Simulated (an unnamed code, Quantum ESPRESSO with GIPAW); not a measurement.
**19F and 17O NMR of YOF, calculated**

Wanted: NMR shieldings and quadrupolar couplings for each site of YOF.

Main program and level: Quantum ESPRESSO with GIPAW 8.0dev (patched build); DFT, PBE, plane-wave PAW (pslibrary 1.0.0 recipes), scalar-relativistic, GIPAW; a patched development version of the program.

Report form: the programs' logs are mostly left out.

## (1) The starting structure

It takes space group P4/nmm (No. 129, tetragonal). Conventional cell: a = 3.832 Å, b = 3.832 Å, c = 5.447 Å, α = 90.00°, β = 90.00°, γ = 90.00°. Nearest to Y lie 4 O at 2.23 Å and 4 F at 2.48 Å. F has 4 Y at 2.48 Å nearest. Nearest to O lie 4 Y at 2.23 Å. Farther neighbours and most contacts between anions are not listed.

As a file:

```cif
data_structure
_symmetry_space_group_name_H-M 'P4/nmm:1'
_symmetry_Int_Tables_number 129
_cell_length_a 3.8323
_cell_length_b 3.8323
_cell_length_c 5.4467
_cell_angle_alpha 90.000
_cell_angle_beta 90.000
_cell_angle_gamma 90.000
_cell_volume 79.99
loop_
_atom_site_label
_atom_site_type_symbol
_atom_site_symmetry_multiplicity
_atom_site_Wyckoff_symbol
_atom_site_fract_x
_atom_site_fract_y
_atom_site_fract_z
_atom_site_occupancy
Y1 Y 2 c 0.00000 0.50000 0.28900 1
F1 F 2 a 0.00000 0.00000 0.00000 1
O1 O 2 b 0.50000 0.50000 0.50000 1
```

The cell is a computed entry of the Materials Project; it need not be the form that is stable at ambient conditions.

A relaxation of the atoms beforehand (unnamed code) moved none by more than 0.003 Å.

## (2) Self-consistent run

First the ground state. The response equations take the occupied wavefunctions as exact, so conv_thr is set much tighter than for an energy. No empty states are asked for: the response is solved without them. The mesh has a spacing of 0.41 Å⁻¹ at most. The PAW files were made with ld1.x from the pslibrary 1.0.0 recipes, with GIPAW reconstruction switched on.

Contents of scf.in:

```
&control
  calculation = 'scf'
  prefix = 'x'
  outdir = './tmp/'
  pseudo_dir = './'
/
&system
  ibrav = 0
  nat = 6
  ntyp = 3
  ecutwfc = 55
  ecutrho = 330
  nbnd = 24
/
&electrons
  conv_thr = 1.0d-10
  mixing_beta = 0.7
  electron_maxstep = 100
/
ATOMIC_SPECIES
  Y 88.906 Y.pbe-spn-kjpaw_psl.1.0.0-gipaw.UPF
  F 18.998 F.pbe-n-kjpaw_psl.1.0.0-gipaw.UPF
  O 15.999 O.pbe-n-kjpaw_psl.1.0.0-gipaw.UPF
CELL_PARAMETERS angstrom
  3.83226895 0.00000000 0.00000000
  0.00000000 3.83226895 0.00000000
  0.00000000 0.00000000 5.44665878
ATOMIC_POSITIONS crystal
  Y 0.00000000 0.50000000 0.28900431
  Y 0.50000000 -0.00000000 0.71099569
  F -0.00000000 0.00000000 0.00000000
  F 0.50000000 0.50000000 -0.00000000
  O 0.50000000 0.50000000 0.50000000
  O 0.00000000 -0.00000000 0.50000000
K_POINTS automatic
  4 4 3 1 1 1
```

On the command line:

```bash
mpirun -np 2 pw.x -nk 2 -in scf.in > scf.out
```

It converged in 30 cycles to an estimated accuracy of 7e-11 Ry, on 6 irreducible k-points.

## (3) GIPAW: job nmr

A uniform field breaks periodicity, so gipaw.x applies it as a wave of small q and takes the limit. It solves for the first-order states, builds the induced current and gets the field at each nucleus by Biot–Savart; the PAW spheres add what the smooth waves miss near the nuclei. pawproj makes the reconstruction use the PAW data sets' own projectors.

Contents of nmr.in:

```
&inputgipaw
  job = 'nmr'
  prefix = 'x'
  tmp_dir = './tmp/'
  restart_mode = 'from_scratch'
  verbosity = 'low'
  q_gipaw = 0.01
  spline_ps = .true.
  conv_threshold = 1.0d-14
  use_nmr_macroscopic_shape = .true.
  pawproj(1) = .true.
  pawproj(2) = .true.
  pawproj(3) = .true.
/
```

On the command line:

```bash
mpirun -np 2 gipaw.x -nk 2 -in nmr.in > nmr.out
```

The f-sum rule is met to 0.0050 of 49.0 (0.01 %). Converged shieldings require that this miss be small, but a small miss does not prove them.

From the symmetric part of each tensor, with principal values σ11 ≤ σ22 ≤ σ33: σ_iso is their mean, the span is σ33 − σ11 and the skew 3(σ_iso − σ22)/span. (gipaw.x prints an anisotropy in another convention.)

| site | atom no. | atoms in cell | σ_iso (ppm) | span (ppm) | skew |
| --- | --- | --- | --- | --- | --- |
| Y | 1 | 2 | 2546.1 | 61.9 | 1.00 |
| F | 3 | 2 | 226.7 | 13.3 | -1.00 |
| O | 5 | 2 | -195.7 | 14.2 | 1.00 |

The printed totals hold a macroscopic shape term of 7.0 ppm, which is taken off the shieldings here and below (some reference lines add a sphere's term back, as they say). It is the term of a spherical sample, from the valence susceptibility, a rough estimate, since the susceptibility converges slowly and lacks part of the PAW terms. Differences within the crystal don't depend on it, but shieldings of different compounds can't be compared to better than a few ppm without it.

An axis of order three or more runs through Y, F and O, so two principal values coincide and the skew is ±1. In this run the largest span among the lighter atoms is that of O (site symmetry -4m2), with principal values -200.4, -200.4 and -186.2 ppm.

How the isotropic values are made up (ppm). The core part is that of the free atom's core; bare is the current of the smooth valence states; the last two are what the PAW spheres add to the diamagnetic and the paramagnetic current:

| site | core | bare | reconstruction, dia | reconstruction, para |
| --- | --- | --- | --- | --- |
| Y | 3554.4 | 65.4 | -28.6 | -1045.1 |
| F | 306.4 | 78.3 | 43.1 | -201.1 |
| O | 271.1 | -63.6 | 17.5 | -420.6 |

## (4) Quadrupolar couplings

17O has a quadrupole moment, which couples to the field gradient and broadens the lines. The gradient is a property of the ground-state density and needs no response; it is taken from a second code that counts the whole PAW charge. C_Q = eQV_zz/h, with Q = -0.02558 barn for 17O.

This step: DFT, PBE, plane-wave PAW, default files (PAW set soft_2), scalar-relativistic, field gradients (unnamed code), on the same atoms.

Contents of input.yaml:

```yaml
crystal:
  lattice:
    - [3.83226895, 0.0, 0.0]
    - [0.0, 3.83226895, 0.0]
    - [0.0, 0.0, 5.44665878]
  atoms:
    - { symbol: "Y", position: [0.0, 0.5, 0.2890043134] }
    - { symbol: "Y", position: [0.5, 0.0, 0.7109956866] }
    - { symbol: F, position: [0.0, 0.0, 0.0] }
    - { symbol: F, position: [0.5, 0.5, 0.0] }
    - { symbol: O, position: [0.5, 0.5, 0.5] }
    - { symbol: O, position: [0.0, 0.0, 0.5] }
kpoints:
  mp_grid: { grid: [5, 5, 3] }
scf:
  occupations: { method: fixed }
hamiltonian:
  xc: pbe
output:
  forces: false
  stress: false
  efg: { quadrupole_moments_barn: { O: -0.02558 } }
  write_density: true
  write_potential: true
  elf: true
  volumetric_format: npy
```

On the command line:

```bash
dft run input.yaml --threads 2 --pin off --max-ram 4096MiB --backend cpu --events-out ev --progress --plain --runs-dir out
```

It took 1.4 s on 2 threads; peak memory 0.38 GiB.

The same from gipaw.x, job efg, which warns that it leaves out the neighbours' augmentation charge. V_zz in 10²¹ V/m²:

```
site  unnamed  gipaw.x  η_Q, first  η_Q, second
   Y   3.889    3.851        0.00         0.00
   F  -0.271   -0.693        0.00         0.00
   O   0.090    0.571        0.00         0.00
```

Among gradients over 0.05 the ratio is farthest from one on O, by 535 %; the first column is used below.

Among nuclei of half-integer spin the second-order effect is largest for 17O on O (spin 5/2, C_Q -0.06 MHz): at 9.4 T it moves the centre of gravity of the MAS line by -0.0063 ppm from δ_iso, and by a quarter of that at twice the field, by δ_Q = −(3/40)(C_Q/ν0)²(1 + η²/3)[I(I+1) − 3/4]/[I²(2I−1)²] × 10⁶ ppm with ν0 = 54.3 MHz.

## (5) NMR parameters by site

Spectra are read against a reference compound, and shifts rise as shieldings fall. A slope other than one corrects for the functional's tendency to overstate or understate differences of shielding.

Reference lines, from the same functional and files: 19F: δ = (115.5 − σ) / 1.179, zero at CFCl3, fitted to 7 measured values, from BaF2, CdF2, KF, LiF, MgF2, NaF and ZnF2, with a scatter of 6.5 ppm r.m.s. (CaF2 fall off this line, as semilocal functionals put their cations' empty d or f shells too low, and are left out), on σ without the shape term. Kinds of site that fitted badly were split off after the misses were seen, so the scatter is that of the points kept.

Covalently bonded atoms count as neighbours within 1.18 times the sum of their radii. Otherwise a cation's neighbours lie within 1.2 times its shortest bond (1.3 for large cations, each anion's radius taken off where they differ), and an anion's are the cations that count it.

| site | atom no. | atoms in cell | surroundings | bonds (Å) | δ_iso (ppm) | C_Q (MHz) | η_Q |
| --- | --- | --- | --- | --- | --- | --- | --- |
| Y | 1 | 2 | YF4O4 | 2.23 to 2.48 | - | - | - |
| F | 3 | 2 | bound to Y4 | 2.480 | -94.3 | - | - |
| O | 5 | 2 | bound to Y4 | 2.234 | - | -0.06 | 0.00 |

Simulated spectrum, 19F MAS at 100 kHz, 9.4 T (376.7 MHz), lines broadened by 2 ppm; rigid lattice, with dipolar and J couplings left out: a single narrow line at -94.3 ppm.

## (6) Result

Each row names what was changed: the structure as given shows what the relaxation did; another mesh tests the sampling of the zone; another cutoff tests the basis; the other centring of the mesh tests the sampling.

Changes of σ_iso (ppm) against the run above (PBE, cutoffs 55 and 330 Ry, mesh 4×4×3). A run is marked as doubtful where the f-sum miss passes 0.015 electrons, or that much for each three atoms in larger cells (with Tl, Pb, Hg, Bi or Sn a third of that, or a mesh spacing over 0.26 Å⁻¹), or where the susceptibility is unphysically large.

| run | f-sum miss | Y | F | O |
| --- | --- | --- | --- | --- |
| structure as given | 0.0050 | +0.2 | -0.2 | -0.1 |
| mesh 2×2×2 (marked) | 0.50 | -38.1 | +83.7 | -65.9 |
| cutoffs 70 and 420 Ry | 0.0048 | +0.9 | -0.1 | +0.5 |
| mesh through Γ | 0.014 | -0.8 | -1.5 | +0.2 |

The largest move is +83.7 ppm, on F, from mesh 2×2×2.

## (7) What came out

- 19F shift: -94.3 ppm
- 17O shielding without shape term: -195.7 ppm
- 17O size of C_Q: 0.06 MHz
- 89Y shielding without shape term: 2546.1 ppm

What this shows: 19F has one site (bound to Y4), with isotropic shift -94.3 ppm. Going to cutoffs 70 and 420 Ry changes no isotropic shielding by more than 0.87 ppm, so the main run is converged in that respect. A finer mesh was not carried through on these files; the other centring of the mesh moves shieldings by 1.5 ppm at most, a guide to the sampling error. The scalar-relativistic files are used with non-relativistic response operators, which weighs most on the heavy atoms' own shieldings. This build of gipaw.x prints that it is not audited and that its numbers are no references by themselves. It also reports spline_ps as false although the input sets it; why was not traced. Without spin-orbit coupling, gradients at and beside the heavy atoms are unsure.

[Logs are printed without paths, hosts, clocks, repeated set-up lines and the standing remarks that a program may print on its own settings, such as how far it seeks lower states.]

[Hosts, paths, dates, database ids (printed as entryN), source tags and the programs' standing remarks are cut or masked in the printed files.]

[Where no reference line passes its bar on scatter, no shift is given, so a measured shift of this compound may stand uncompared.]
